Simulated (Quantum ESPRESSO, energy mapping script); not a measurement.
**Spin model of MnPt from collinear orders**

Aim: the exchange couplings of MnPt from the energies of a few collinear orders, and the ordering temperature that they give.

Main program and level: Quantum ESPRESSO 7.5; LDA; plane waves, collinear spin, no spin–orbit coupling.

Most raw output is cut from this account.

### Step 1. Set-up

The structure is tetragonal, space group P4/mmm (No. 123). The conventional cell has a = 2.830 Å, b = 2.830 Å, c = 3.660 Å, α = 90.00°, β = 90.00°, γ = 90.00°. Mn has 8 Pt at 2.71 Å and 4 Mn at 2.83 Å nearest. Nearest to Pt lie 8 Mn at 2.71 Å and 4 Pt at 2.83 Å. Farther neighbours are not listed.

Structure file:

```cif
data_structure
_symmetry_space_group_name_H-M 'P4/mmm'
_symmetry_Int_Tables_number 123
_cell_length_a 2.8300
_cell_length_b 2.8300
_cell_length_c 3.6600
_cell_angle_alpha 90.000
_cell_angle_beta 90.000
_cell_angle_gamma 90.000
_cell_volume 29.31
loop_
_atom_site_label
_atom_site_type_symbol
_atom_site_symmetry_multiplicity
_atom_site_Wyckoff_symbol
_atom_site_fract_x
_atom_site_fract_y
_atom_site_fract_z
_atom_site_occupancy
Mn1 Mn 1 a 0.00000 0.00000 0.00000 1
Pt1 Pt 1 d 0.50000 0.50000 0.50000 1
```

No correction acts on the open shell here, which makes this the cheap baseline. These runs use Quantum ESPRESSO.

### Step 2. Run 1 (parallel; cell A, 4 atoms)

Each cell gets its own parallel run on the same mesh, so that most of the mesh error cancels in the differences.

The potential files are GBRV's for LDA; pw.x takes the functional from them.

pw.in

```
&control
  calculation = 'scf'
  prefix = 'pw'
  outdir = './tmp/'
  pseudo_dir = './pseudo/'
  verbosity = 'low'
/
&system
  ibrav = 0
  nat = 4
  ntyp = 2
  ecutwfc = 45
  ecutrho = 360
  nbnd = 52
  occupations = 'smearing'
  smearing = 'fd'
  degauss = 0.00734986
  nspin = 2
  starting_magnetization(1) = 0.2333
/
&electrons
  conv_thr = 1.0e-08
  electron_maxstep = 120
  mixing_beta = 0.3
  mixing_mode = 'plain'
/
ATOMIC_SPECIES
  Mn 54.9380 Mn.upf
  Pt 195.0840 Pt.upf
CELL_PARAMETERS angstrom
  -2.83000000 0.00000000 0.00000000
  0.00000000 2.83000000 3.66000000
  0.00000000 2.83000000 -3.66000000
ATOMIC_POSITIONS crystal
  Mn 0.00000000 0.00000000 0.00000000
  Mn 0.00000000 0.50000000 0.50000000
  Pt 0.50000000 0.50000000 0.00000000
  Pt 0.50000000 0.00000000 0.50000000
K_POINTS automatic
  13 8 8 0 0 0
```

Launch:

```sh
> OMP_NUM_THREADS=1 mpirun -n 4 pw.x -nk 4 -in pw.in > pw.out
```

Run time: 2.8 min. Hardware: 4 MPI ranks of Arm Neoverse V1, shared host; peak memory 0.9 GiB.

Spin moment in the sphere by atom:

| atom | spin moment in the sphere (μB) |
| --- | --- |
| Mn1 | 3.55 |
| Mn2 | 3.55 |
| Pt3 | 0.34 |
| Pt4 | 0.34 |

The run ends ferromagnetic.

### Step 3. Run 2 (compensated +−; cell A, 4 atoms)

This order reverses 2 of the 4 neighbours at 2.83 Å, 2 of the 2 neighbours at 3.66 Å and 4 of the 4 neighbours at 4.00 Å, counted for an average magnetic atom.

pw.in: that of step 2 with these lines changed.

```diff
@@ -10,6 +10,6 @@
   nat = 4
-  ntyp = 2
+  ntyp = 3
   ecutwfc = 45
   ecutrho = 360
-  nbnd = 52
+  nbnd = 49
   occupations = 'smearing'
@@ -19,2 +19,3 @@
   starting_magnetization(1) = 0.2333
+  starting_magnetization(2) = -0.2333
 /
@@ -27,3 +28,4 @@
 ATOMIC_SPECIES
-  Mn 54.9380 Mn.upf
+  Mn1 54.9380 Mn.upf
+  Mn2 54.9380 Mn.upf
   Pt 195.0840 Pt.upf
@@ -34,4 +36,4 @@
 ATOMIC_POSITIONS crystal
-  Mn 0.00000000 0.00000000 0.00000000
-  Mn 0.00000000 0.50000000 0.50000000
+  Mn1 0.00000000 0.00000000 0.00000000
+  Mn2 0.00000000 0.50000000 0.50000000
   Pt 0.50000000 0.50000000 0.00000000
```

Wall time 2.6 min (4 MPI ranks); peak memory 0.89 GiB; 11 min of CPU time.

Spin moment in the sphere by atom:

| atom | spin moment in the sphere (μB) |
| --- | --- |
| Mn1 | 3.51 |
| Mn2 | -3.51 |
| Pt3 | 0.00 |
| Pt4 | 0.00 |

The run ends antiferromagnetic, 65.93 meV a magnetic atom below the parallel order of its cell (energies taken at zero occupation width, not the printed F).

### Step 4. Order 3: parallel, cell B of 4 atoms

A new cell needs its own zero of energy.

This run holds the same structure in another cell (b 4.626 → 2.830 Å, c 4.626 → 7.320 Å, α 104.6 → 90.0°).

pw.in

```
&control
  calculation = 'scf'
  prefix = 'pw'
  outdir = './tmp/'
  pseudo_dir = './pseudo/'
  verbosity = 'low'
/
&system
  ibrav = 0
  nat = 4
  ntyp = 2
  ecutwfc = 45
  ecutrho = 360
  nbnd = 52
  occupations = 'smearing'
  smearing = 'fd'
  degauss = 0.00734986
  nspin = 2
  starting_magnetization(1) = 0.2333
/
&electrons
  conv_thr = 1.0e-08
  electron_maxstep = 120
  mixing_beta = 0.3
  mixing_mode = 'plain'
/
ATOMIC_SPECIES
  Mn 54.9380 Mn.upf
  Pt 195.0840 Pt.upf
CELL_PARAMETERS angstrom
  2.83000000 0.00000000 0.00000000
  0.00000000 2.83000000 0.00000000
  0.00000000 0.00000000 7.32000000
ATOMIC_POSITIONS crystal
  Mn 0.00000000 0.00000000 0.00000000
  Mn 0.00000000 0.00000000 0.50000000
  Pt 0.50000000 0.50000000 0.25000000
  Pt 0.50000000 0.50000000 0.75000000
K_POINTS automatic
  13 13 5 0 0 0
```

It took 92 s on 4 MPI ranks; peak memory 0.69 GiB; 6.1 min of CPU time.

The run ends ferromagnetic. For each magnetic atom its energy differs from the parallel run of the first cell by -2.48 meV, an error that one common reference would have brought in.

### Step 5. Run 4 (compensated +−; cell B, 4 atoms)

This order reverses 0 of the 4 neighbours at 2.83 Å, 2 of the 2 neighbours at 3.66 Å and 0 of the 4 neighbours at 4.00 Å, counted for an average magnetic atom.

pw.in: that of step 4 with these lines changed.

```diff
@@ -10,6 +10,6 @@
   nat = 4
-  ntyp = 2
+  ntyp = 3
   ecutwfc = 45
   ecutrho = 360
-  nbnd = 52
+  nbnd = 49
   occupations = 'smearing'
@@ -19,2 +19,3 @@
   starting_magnetization(1) = 0.2333
+  starting_magnetization(2) = -0.2333
 /
@@ -27,3 +28,4 @@
 ATOMIC_SPECIES
-  Mn 54.9380 Mn.upf
+  Mn1 54.9380 Mn.upf
+  Mn2 54.9380 Mn.upf
   Pt 195.0840 Pt.upf
@@ -34,4 +36,4 @@
 ATOMIC_POSITIONS crystal
-  Mn 0.00000000 0.00000000 0.00000000
-  Mn 0.00000000 0.00000000 0.50000000
+  Mn1 0.00000000 0.00000000 0.00000000
+  Mn2 0.00000000 0.00000000 0.50000000
   Pt 0.50000000 0.50000000 0.25000000
```

It took 90 s on 4 MPI ranks; peak memory 0.69 GiB; 6 min of CPU time.

The run ends antiferromagnetic, 53.00 meV a magnetic atom below the parallel order of its cell (energies taken at zero occupation width, not the printed F).

### Step 6. Run 5 (parallel; cell C, 4 atoms)

This run holds the same structure in another cell (a 2.830 → 3.660 Å, b 2.830 → 4.002 Å, c 7.320 → 4.002 Å).

pw.in

```
&control
  calculation = 'scf'
  prefix = 'pw'
  outdir = './tmp/'
  pseudo_dir = './pseudo/'
  verbosity = 'low'
/
&system
  ibrav = 0
  nat = 4
  ntyp = 2
  ecutwfc = 45
  ecutrho = 360
  nbnd = 52
  occupations = 'smearing'
  smearing = 'fd'
  degauss = 0.00734986
  nspin = 2
  starting_magnetization(1) = 0.2333
/
&electrons
  conv_thr = 1.0e-08
  electron_maxstep = 120
  mixing_beta = 0.3
  mixing_mode = 'plain'
/
ATOMIC_SPECIES
  Mn 54.9380 Mn.upf
  Pt 195.0840 Pt.upf
CELL_PARAMETERS angstrom
  0.00000000 0.00000000 -3.66000000
  2.83000000 2.83000000 0.00000000
  2.83000000 -2.83000000 0.00000000
ATOMIC_POSITIONS crystal
  Mn 0.00000000 0.00000000 0.00000000
  Mn 0.00000000 0.50000000 0.50000000
  Pt 0.50000000 0.50000000 0.00000000
  Pt 0.50000000 0.00000000 0.50000000
K_POINTS automatic
  10 9 9 0 0 0
```

Run time: 1.7 min. Hardware: 4 MPI ranks; peak memory 0.7 GiB.

The run ends ferromagnetic. For each magnetic atom its energy differs from the parallel run of the first cell by -2.77 meV, an error that one common reference would have brought in.

### Step 7. Run 6 (compensated +−; cell C, 4 atoms)

This order reverses 4 of the 4 neighbours at 2.83 Å, 0 of the 2 neighbours at 3.66 Å and 0 of the 4 neighbours at 4.00 Å, counted for an average magnetic atom.

pw.in: that of step 6 with these lines changed.

```diff
@@ -10,6 +10,6 @@
   nat = 4
-  ntyp = 2
+  ntyp = 3
   ecutwfc = 45
   ecutrho = 360
-  nbnd = 52
+  nbnd = 49
   occupations = 'smearing'
@@ -19,2 +19,3 @@
   starting_magnetization(1) = 0.2333
+  starting_magnetization(2) = -0.2333
 /
@@ -27,3 +28,4 @@
 ATOMIC_SPECIES
-  Mn 54.9380 Mn.upf
+  Mn1 54.9380 Mn.upf
+  Mn2 54.9380 Mn.upf
   Pt 195.0840 Pt.upf
@@ -34,4 +36,4 @@
 ATOMIC_POSITIONS crystal
-  Mn 0.00000000 0.00000000 0.00000000
-  Mn 0.00000000 0.50000000 0.50000000
+  Mn1 0.00000000 0.00000000 0.00000000
+  Mn2 0.00000000 0.50000000 0.50000000
   Pt 0.50000000 0.50000000 0.00000000
```

Run time: 91 s. Hardware: 4 MPI ranks; peak memory 0.7 GiB; 6 min of CPU time.

The run ends antiferromagnetic, 358.10 meV a magnetic atom below the parallel order of its cell (energies taken at zero occupation width, not the printed F).

### Step 8. Parallel start in cell D (4 atoms)

The parallel order again, as the reference for this cell.

This run holds the same structure in another cell (a 3.660 → 4.002 Å, c 4.002 → 4.626 Å, α 90.0 → 115.6°, β 90.0 → 115.6°).

pw.in

```
&control
  calculation = 'scf'
  prefix = 'pw'
  outdir = './tmp/'
  pseudo_dir = './pseudo/'
  verbosity = 'low'
/
&system
  ibrav = 0
  nat = 4
  ntyp = 2
  ecutwfc = 45
  ecutrho = 360
  nbnd = 52
  occupations = 'smearing'
  smearing = 'fd'
  degauss = 0.00734986
  nspin = 2
  starting_magnetization(1) = 0.2333
/
&electrons
  conv_thr = 1.0e-08
  electron_maxstep = 120
  mixing_beta = 0.3
  mixing_mode = 'plain'
/
ATOMIC_SPECIES
  Mn 54.9380 Mn.upf
  Pt 195.0840 Pt.upf
CELL_PARAMETERS angstrom
  2.83000000 2.83000000 0.00000000
  2.83000000 -2.83000000 0.00000000
  -2.83000000 0.00000000 -3.66000000
ATOMIC_POSITIONS crystal
  Mn 0.00000000 0.00000000 0.00000000
  Mn 0.50000000 0.50000000 0.00000000
  Pt 0.25000000 0.75000000 0.50000000
  Pt 0.75000000 0.25000000 0.50000000
K_POINTS automatic
  10 10 10 0 0 0
```

Run time: 2.5 min. Hardware: 4 MPI ranks; peak memory 0.75 GiB; 10 min of CPU time.

The run ends ferromagnetic. For each magnetic atom its energy differs from the parallel run of the first cell by 0.02 meV, an error that one common reference would have brought in.

### Step 9. Compensated +− start in cell D (4 atoms)

This order reverses 4 of the 4 neighbours at 2.83 Å, 2 of the 2 neighbours at 3.66 Å and 0 of the 4 neighbours at 4.00 Å, counted for an average magnetic atom.

pw.in: that of step 8 with these lines changed.

```diff
@@ -10,6 +10,6 @@
   nat = 4
-  ntyp = 2
+  ntyp = 3
   ecutwfc = 45
   ecutrho = 360
-  nbnd = 52
+  nbnd = 49
   occupations = 'smearing'
@@ -19,2 +19,3 @@
   starting_magnetization(1) = 0.2333
+  starting_magnetization(2) = -0.2333
 /
@@ -27,3 +28,4 @@
 ATOMIC_SPECIES
-  Mn 54.9380 Mn.upf
+  Mn1 54.9380 Mn.upf
+  Mn2 54.9380 Mn.upf
   Pt 195.0840 Pt.upf
@@ -34,4 +36,4 @@
 ATOMIC_POSITIONS crystal
-  Mn 0.00000000 0.00000000 0.00000000
-  Mn 0.50000000 0.50000000 0.00000000
+  Mn1 0.00000000 0.00000000 0.00000000
+  Mn2 0.50000000 0.50000000 0.00000000
   Pt 0.25000000 0.75000000 0.50000000
```

It took 2.1 min on 4 MPI ranks; peak memory 0.74 GiB.

The run ends antiferromagnetic, 281.01 meV a magnetic atom below the parallel order of its cell (energies taken at zero occupation width, not the printed F).

### Step 10. From energies to couplings

Each energy difference is a sum of couplings weighted by the pairs that the order reverses. A few near shells are fitted to the differences by least squares. Energies are those extrapolated to zero occupation width, not the free energies F.

Energies from the parallel order of the same cell:

| order | atoms | energy (meV a magnetic atom) | moments (μB) | moments kept as typed | opposed neighbours at 2.83, 3.66, 4.00 Å |
| --- | --- | --- | --- | --- | --- |
| parallel in cell A | 4 | 0.00 | 3.55 | yes | 0, 0, 0 |
| compensated +− in cell A | 4 | -65.93 | 3.51 | yes | 2, 2, 4 |
| parallel in cell B | 4 | 0.00 | 3.56 | yes | 0, 0, 0 |
| compensated +− in cell B | 4 | -53.00 | 3.56 | yes | 0, 2, 0 |
| parallel in cell C | 4 | 0.00 | 3.55 | yes | 0, 0, 0 |
| compensated +− in cell C | 4 | -358.10 | 3.57 | yes | 4, 0, 0 |
| parallel in cell D | 4 | 0.00 | 3.55 | yes | 0, 0, 0 |
| compensated +− in cell D | 4 | -281.01 | 3.49 | yes | 4, 2, 0 |

Fitted to E = −Σ J e·e over ordered pairs of unit vectors (J > 0 favours parallel moments):

| pair | distance (Å) | neighbours | J (meV) |
| --- | --- | --- | --- |
| Mn–Mn | 2.83 | 4 | -39.3 |
| Mn–Mn | 3.66 | 2 | -2.41 |
| Mn–Mn | 4.00 | 4 | 12.6 |

These orders cannot tell some unfitted shells from fitted ones: the value at 2.83 Å holds J(2.83) + 2 J(6.33), the value at 3.66 Å holds J(3.66) + 4 J(5.42) + 4 J(6.74) and the value at 4.00 Å holds J(4.00) − 2 J(5.42); other unfitted shells add to the values wholly or in part.

Adding the shell at 4.63 Å gives -37, 3.0, 13 and -4.1 meV, an exact solve that tests nothing.

Limits of this fit: it misses the energies by up to 43 meV, so no temperature is drawn; it ranks the two lowest orders otherwise than their energies do.

### Step 11. Beside the first set of runs

The first set of orders, under PBE, QE, GBRV, took 68 min of CPU time summed over its finished orders (seed run apart), these 65 min.

| quantity | this set | first set |
| --- | --- | --- |
| J at 2.83 Å, meV | -39.3 | -37.2 |
| J at 3.66 Å, meV | -2.41 | -2.49 |
| J at 4.00 Å, meV | 12.6 | 14.1 |

The coupling that led in the first set goes from -37.2 to -39.3 meV.

### Step 12. Results

- lowest order tried: compensated +− in cell C
- largest fitted value (a combination of shells), Mn–Mn at 2.83 Å: -39.3 meV

What this shows: Of the orders tried, MnPt prefers the order “compensated +− in cell C” under LDA, QE, GBRV, with 4 of 4 neighbours at 2.83 Å, 0 of 2 neighbours at 3.66 Å and 0 of 4 neighbours at 4.00 Å opposed. The coupling at 2.83 Å is 1.1 times that of the first set, at 0.96 times the CPU time. The largest fitted value is -39 meV, at 2.83 Å. It is a combination of shells that these orders cannot split, so neither its size nor its sign can be laid on that pair alone. The orders also reverse pairs at 4.63 and 5.42 Å, which are not fitted, so the fitted values hold their part too. No fitted order reverses the pairs at 5.66 Å, so their coupling is unknown and is set to zero in the model. With 4 differences for 3 couplings the fit misses by 43 meV at most, which is not small: farther shells, terms beyond the Heisenberg form or the mesh can cause that. In the fitted orders moments change by up to 1.7 % against the parallel run of the same cell, so their size stays put. Every order is gapless on its mesh at this level. In a metal exchange reaches farther, and a short model of fixed moments is less apt.

[Logs and program files are shortened in this print: banners, set-up blocks, solver, clock and traceback lines can be left out without a mark of their own.]

[Logs are printed without paths, hosts, clocks, repeated set-up lines and the standing remarks that a program may print on its own settings, such as how far it seeks lower states.]

[Hosts, paths, dates, database ids (printed as entryN), source tags and the programs' standing remarks are cut or masked in the printed files.]

[Where a cell is said to come from a database of computed structures, the database is the Materials Project.]
